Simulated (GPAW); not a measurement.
# Energy-loss spectra of ZnS (Wurtzite-2H) at finite momentum

What would EELS show for ZnS (Wurtzite-2H) at finite q? The cell comes from an older database entry, whose edges can differ from later determinations, mostly by under a per cent.

Method: DFT, LDA, plane-wave PAW (GPAW data sets), scalar-relativistic, linear-response TDDFT with the ALDA kernel, finite momentum transfer, in GPAW 26.7.0.

The database entry behind the starting cell differs from later determinations by our own check (about 0.4 % short), so it need not match the best structure at ambient conditions.

### 1. The starting structure

The structure is hexagonal, space group P6_3mc (No. 186). Conventional cell: a = 3.811 Å, b = 3.811 Å, c = 6.234 Å, α = 90.00°, β = 90.00°, γ = 120.00°. Zn has 4 S at 2.31 to 2.40 Å nearest. S has 4 Zn at 2.31 to 2.40 Å nearest. Farther neighbours and most contacts between anions are not listed.

Coordinates:

```cif
data_structure
_symmetry_space_group_name_H-M 'P 1'
_symmetry_Int_Tables_number 1
_cell_length_a 3.8110
_cell_length_b 3.8110
_cell_length_c 6.2340
_cell_angle_alpha 90.000
_cell_angle_beta 90.000
_cell_angle_gamma 120.000
_cell_volume 78.41
loop_
_atom_site_label
_atom_site_type_symbol
_atom_site_fract_x
_atom_site_fract_y
_atom_site_fract_z
_atom_site_occupancy
Zn1 Zn 0.66667 0.33333 0.50000 1
Zn2 Zn 0.33333 0.66667 0.00000 1
S3 S 0.66667 0.33333 0.88500 1
S4 S 0.33333 0.66667 0.38500 1
```

### 2. Ground state

First the ground state: is it a metal or has it a gap?

This step: DFT, LDA, plane-wave PAW (GPAW data sets), scalar-relativistic, ground state (GPAW 26.7.0).

File gs.py:

```python
from ase import Atoms
from ase.dft.bandgap import bandgap
from gpaw import GPAW, PW, FermiDirac

atoms = Atoms(['Zn', 'Zn', 'S', 'S'],
              cell=[[3.810999999987, 0.000000000000, 0.000000000000],
                    [-1.905499999994, 3.300422813811, 0.000000000000],
                    [0.000000000000, 0.000000000000, 6.234000000000]],
              scaled_positions=[[0.666666666667, 0.333333333333, 0.500000000000],
                                [0.333333333333, 0.666666666667, 0.000000000000],
                                [0.666666666667, 0.333333333333, 0.885000000000],
                                [0.333333333333, 0.666666666667, 0.385000000000]],
              pbc=[True, True, True])
atoms.calc = GPAW(mode=PW(400), xc='LDA', kpts={'size': (9, 9, 4), 'gamma': True},
                  occupations=FermiDirac(0.05), maxiter=150, txt='gs.txt')
print('energy (eV)', atoms.get_potential_energy())
print('Fermi level (eV)', atoms.calc.get_fermi_level())
print('valence electrons', atoms.calc.get_number_of_electrons())
print('gap (eV)', bandgap(atoms.calc, output=None)[0])
print('direct gap (eV)', bandgap(atoms.calc, direct=True, output=None)[0])
atoms.calc.write('gs.gpw')
```

The run is started by

```console
$ OMP_NUM_THREADS=1 python gs.py
```

Numbers of over 12 decimals in the logs are rounded to 6 here.

What it wrote:

```text
__  _  _
 | _ |_)|_||  |
 |__||  | ||/\| - 26.7.0

Versions:
  Python: 3.12.14
  ASE:    3.29.0
  Numpy:  2.5.5
  Scipy:  1.18.1
  Libxc:  7.0.0

Input parameters:
  mode=PW(ecut=400.0),
  kpts=MonkhorstPack(size=(9, 9, 4), gamma=True),
  maxiter=150,
  occupations=Occupations(name='fermi-dirac', width=0.05, fixmagmom=False),
  xc=XC(name='LDA')

Diagonalizing LCAO Hamiltonian
Converting LCAO to pw mode

            S

[...]
|         10 |        -2.396 |     2.000 |
|         11 |        -2.229 |     2.000 |
[...]
|         24 |        10.995 |     0.000 |
|         25 |        12.581 |     0.000 |

Gap: 1.990 eV
Transition (v -> c):
  (s=0, k=0, n=17, [0.00, 0.00, 0.00]) -> (s=0, k=0, n=18, [0.00, 0.00, 0.00])
No difference between direct/indirect transitions

--- standard output ---
energy (eV) -16.428506
Fermi level (eV) 4.518219
valence electrons 36.0
gap (eV) 1.990116
direct gap (eV) 1.990116
[key lines of the parts left out:]
Converged in 9 steps
Free energy:     -16.428506
dipole moment: (0.000000, 0.000000, -7.489048)  # |e|*Ang
```

Elapsed: 29 s, on 1 thread of Arm Neoverse V1, shared host; peak memory 0.17 GiB.

Read-outs, printed or worked out from the files:

- energy: -16.43 eV
- Fermi energy: 4.518 eV
- gap on the k-mesh: 1.990 eV
- direct gap on the mesh: 1.990 eV
- electrons: 36

There is a gap, 1.99 eV on this mesh (points off the mesh can give less).

### 3. Bands for the response

The response needs many more empty bands than the density does.

This step: DFT, LDA, plane-wave PAW (GPAW data sets), scalar-relativistic, bands at fixed density (GPAW 26.7.0).

File nscf.py:

```python
from ase.dft.bandgap import bandgap
from gpaw import GPAW, FermiDirac

calc = GPAW('gs.gpw').fixed_density(kpts={'size': (10, 10, 6), 'gamma': True}, nbands=62, convergence={'bands': 56},
                                    occupations=FermiDirac(0.001), txt='nscf.txt')
print('gap (eV)', bandgap(calc, output=None)[0])
print('direct gap (eV)', bandgap(calc, direct=True, output=None)[0])
print('top band over the Fermi level (eV)', min(calc.get_eigenvalues(kpt=k)[55] for k in range(len(calc.get_ibz_k_points()))) - calc.get_fermi_level())
calc.write('full.gpw', mode='all')
```

The run is started by

```console
$ OMP_NUM_THREADS=1 python nscf.py
```

What it wrote:

```text
Diagonalizing LCAO Hamiltonian
Converting LCAO to pw mode
convergence criteria:
- Maximum integral of absolute [eigenst]ate change: 4e-08 eV^2 / valence electron
maximum number of iterations: 150

SCF iterations
|iter     |      energy | eigst |  dens |
|iter:   1||             | +3.60 |       |
|iter:   2||             | +2.49 |       |
|iter:   3||             | +1.81 |       |
[...]
|iter:  14||             | -6.95 |       |
|iter:  15||             | -7.36 |       |
|iter:  16||             | -7.82c|       |
SCF steps: 16
  __  _  _
 | _ |_)|_||  |
 |__||  | ||/\| - 26.7.0

Versions:
  Python: 3.12.14
  ASE:    3.29.0
  Numpy:  2.5.5
  Scipy:  1.18.1
  Libxc:  7.0.0

Input parameters:
  mode=PW(ecut=400.0),
  convergence={'bands': 56},
  gpts=array([18, 18, 30]),
  kpts=MonkhorstPack(size=(10, 10, 6), gamma=True),
  maxiter=150,
  nbands=62,
  occupations=Occupations(name='fermi-dirac', width=0.001, fixmagmom=False),
  parallel={},
  xc=XC(name='LDA')

--- standard output ---
gap (eV) 1.990116
direct gap (eV) 1.990116
top band over the Fermi level (eV) 28.182360
```

Run time: 3.1 min. Hardware: 1 thread; peak memory 0.27 GiB.

### 4. Loss with ALDA

The adiabatic LDA kernel adds short-range exchange and correlation to the response; in crystals it binds no excitons.

This step: DFT, LDA, plane-wave PAW (GPAW data sets), scalar-relativistic, linear-response TDDFT with the ALDA kernel, finite momentum transfer (GPAW 26.7.0).

File eels.py:

```python
import numpy as np
from gpaw.response.df import DielectricFunction

df = DielectricFunction('full.gpw', frequencies={'type': 'nonlinear', 'domega0': 0.03, 'omega2': 8},
                        ecut=30,
                        eta=0.15,
                        nbands=56,
                        txt='df.txt')
for i, q_c in enumerate([[0.2000000000, 0.0000000000, 0.0000000000], [0.5000000000, 0.0000000000, 0.0000000000]]):
    df.get_eels_spectrum(xc='ALDA', q_c=np.array(q_c), filename=f'eels_{i}.csv')
```

The run is started by

```console
$ OMP_NUM_THREADS=1 python eels.py
```

What it wrote:

```text
Using integrator: PointIntegrator
NonLinearFrequencyDescriptor(from 0.000 to 44.848 eV, 451 points)
Nonperiodic BCs:  [False False False]
Using integrator: PointIntegrator
NonLinearFrequencyDescriptor(from 0.000 to 44.848 eV, 451 points)
Nonperiodic BCs:  [False False False]

Calculating chi0 body with:
    Ground state adapter containing:
    Number of spins: 1
    Number of kpoints: 600
    Number of irreducible kpoints: 72
    Number of completely occupied states: 18
    Number of partially occupied states: 18

    Linear response parametrization:
    q_c: [0.2, 0.0, 0.0]
    Number of frequency points: 451
    Planewave cutoff: 30.0
    Number of bands: 56
    Number of planewaves: 29
    Broadening (eta): 0.15

Integrating chi0 body.

Symmetries of q_c:
    Direct symmetries (Uq -> q): 2
    Indirect symmetries (TUq -> q): 0
In total 2 allowed symmetries.

330 groups of equivalent kpoints. 45.000000% reduction.

Integral kind: spectral function
```

Elapsed: 76 s, on 1 thread; peak memory 0.42 GiB.

This step gave:

- centre of weight of the strongest loss peak in the window: 19.61 eV

The momentum lies along (0.87, 0.50, 0.00); shown as far as the bands summed reach, 28 eV. Table of loss function −Im 1/ε(q,E) by energy loss; read off at these points:

| energy loss (eV) | q = 0.38 Å⁻¹ | q = 0.95 Å⁻¹ |
| --- | --- | --- |
| 0.0 | 0 | 0 |
| 1.0 | 0.00124 | 9.3e-4 |
| 2.0 | 0.00287 | 0.00202 |
| 3.0 | 0.0108 | 0.00373 |
| 4.0 | 0.0274 | 0.0128 |
| 5.0 | 0.0553 | 0.0467 |
| 6.0 | 0.102 | 0.0923 |
| 7.0 | 0.142 | 0.123 |
| 8.0 | 0.165 | 0.129 |
| 9.0 | 0.229 | 0.209 |
| 10.0 | 0.279 | 0.236 |
| 11.0 | 0.348 | 0.334 |
| 12.0 | 0.447 | 0.404 |
| 13.0 | 0.625 | 0.493 |
| 14.0 | 0.849 | 0.579 |
| 15.0 | 1.07 | 0.559 |
| 16.0 | 1.42 | 0.652 |
| 17.0 | 1.56 | 0.876 |
| 18.0 | 1.64 | 1.03 |
| 19.0 | 1.66 | 1.23 |
| 20.0 | 1.74 | 1.39 |
| 20.6 | 1.83 | 1.50 |
| 21.0 | 1.73 | 1.55 |
| 22.0 | 1.46 | 1.60 |
| 23.0 | 1.37 | 1.61 |
| 23.2 | 1.35 | 1.64 |
| 24.0 | 1.17 | 1.45 |
| 25.0 | 0.935 | 1.16 |
| 26.0 | 0.745 | 1.02 |
| 27.0 | 0.575 | 0.771 |
| 28.0 | 0.500 | 0.657 |

The loss function −Im 1/ε(q,E) (q = 0.38 Å⁻¹) has its highest peak at 20.6 eV.

### 5. Loss at finite momentum

The inverse dielectric function at finite momentum is what electrons and inelastic X-rays measure.

This step: DFT, LDA, plane-wave PAW (GPAW data sets), scalar-relativistic, RPA, finite momentum transfer (GPAW 26.7.0).

File eels.py:

```python
import numpy as np
from gpaw.response.df import DielectricFunction

df = DielectricFunction('full.gpw', frequencies={'type': 'nonlinear', 'domega0': 0.03, 'omega2': 8},
                        ecut=30,
                        eta=0.15,
                        nbands=56,
                        txt='df.txt')
for i, q_c in enumerate([[0.1000000000, 0.0000000000, 0.0000000000], [0.2000000000, 0.0000000000, 0.0000000000], [0.5000000000, 0.0000000000, 0.0000000000]]):
    df.get_eels_spectrum(xc='RPA', q_c=np.array(q_c), filename=f'eels_{i}.csv')
```

The run is started by

```console
$ OMP_NUM_THREADS=1 python eels.py
```

What it wrote:

```text
Using integrator: PointIntegrator
NonLinearFrequencyDescriptor(from 0.000 to 44.848 eV, 451 points)
Nonperiodic BCs:  [False False False]
Using integrator: PointIntegrator
NonLinearFrequencyDescriptor(from 0.000 to 44.848 eV, 451 points)
Nonperiodic BCs:  [False False False]

Calculating chi0 body with:
    Ground state adapter containing:
    Number of spins: 1
    Number of kpoints: 600
    Number of irreducible kpoints: 72
    Number of completely occupied states: 18
    Number of partially occupied states: 18

    Linear response parametrization:
    q_c: [0.1, 0.0, 0.0]
    Number of frequency points: 451
    Planewave cutoff: 30.0
    Number of bands: 56
    Number of planewaves: 29
    Broadening (eta): 0.15

Integrating chi0 body.

Symmetries of q_c:
    Direct symmetries (Uq -> q): 2
    Indirect symmetries (TUq -> q): 0
In total 2 allowed symmetries.

330 groups of equivalent kpoints. 45.000000% reduction.

Integral kind: spectral function
```

The job ended after 1.9 min (1 thread; peak memory 0.25 GiB).

The momentum lies along (0.87, 0.50, 0.00); shown as far as the bands summed reach, 28 eV. Table of loss function −Im 1/ε(q,E) by energy loss; read off at these points:

| energy loss (eV) | q = 0.19 Å⁻¹ | q = 0.38 Å⁻¹ | q = 0.95 Å⁻¹ |
| --- | --- | --- | --- |
| 0.0 | 0 | 0 | 0 |
| 1.0 | 0.00150 | 0.00125 | 8.3e-4 |
| 2.0 | 0.00412 | 0.00290 | 0.00181 |
| 3.0 | 0.0223 | 0.0112 | 0.00334 |
| 4.0 | 0.0354 | 0.0283 | 0.0114 |
| 5.0 | 0.0696 | 0.0564 | 0.0412 |
| 6.0 | 0.112 | 0.105 | 0.0817 |
| 7.0 | 0.146 | 0.146 | 0.108 |
| 8.0 | 0.197 | 0.173 | 0.113 |
| 9.0 | 0.240 | 0.237 | 0.183 |
| 10.0 | 0.309 | 0.291 | 0.206 |
| 11.0 | 0.364 | 0.358 | 0.293 |
| 12.0 | 0.457 | 0.456 | 0.359 |
| 13.0 | 0.652 | 0.642 | 0.440 |
| 14.0 | 0.907 | 0.865 | 0.539 |
| 15.0 | 1.18 | 1.09 | 0.519 |
| 16.0 | 1.76 | 1.47 | 0.584 |
| 17.0 | 1.82 | 1.55 | 0.786 |
| 18.0 | 1.62 | 1.54 | 0.881 |
| 19.0 | 1.48 | 1.50 | 1.05 |
| 20.0 | 1.54 | 1.55 | 1.20 |
| 20.6 | 1.56 | 1.58 | 1.28 |
| 21.0 | 1.45 | 1.50 | 1.32 |
| 22.0 | 1.22 | 1.25 | 1.33 |
| 23.0 | 1.14 | 1.19 | 1.40 |
| 23.6 | 1.13 | 1.15 | 1.47 |
| 24.0 | 1.03 | 1.08 | 1.42 |
| 25.0 | 0.844 | 0.912 | 1.18 |
| 26.0 | 0.719 | 0.795 | 1.16 |
| 27.0 | 0.609 | 0.652 | 0.934 |
| 28.0 | 0.555 | 0.588 | 0.790 |

The loss function −Im 1/ε(q,E) (q = 0.19 Å⁻¹) has its highest peak at 17.0 eV.

### 6. Outcome

```
centre of weight of the strongest loss peak in the window (loss with ALDA, q = 0.38 per Å) : 19.6 eV
```

**Reading.** At q = 0.38 Å⁻¹ the loss function has distinct maxima near 20.6 eV. Heights and fine structure depend on the k-mesh and the broadening typed. The window ends at 28 eV, and stronger loss can lie above it. Excitons are missing, and the LDA gap shifts the onset of loss.

[Machine, clock and banner lines and Python warnings are left out of the logs.]

[Logs are printed without paths, hosts, clocks, repeated set-up lines and the standing remarks that a program may print on its own settings, such as how far it seeks lower states.]

[Hosts, paths, dates, database ids (printed as entryN), source tags and the programs' standing remarks are cut or masked in the printed files.]
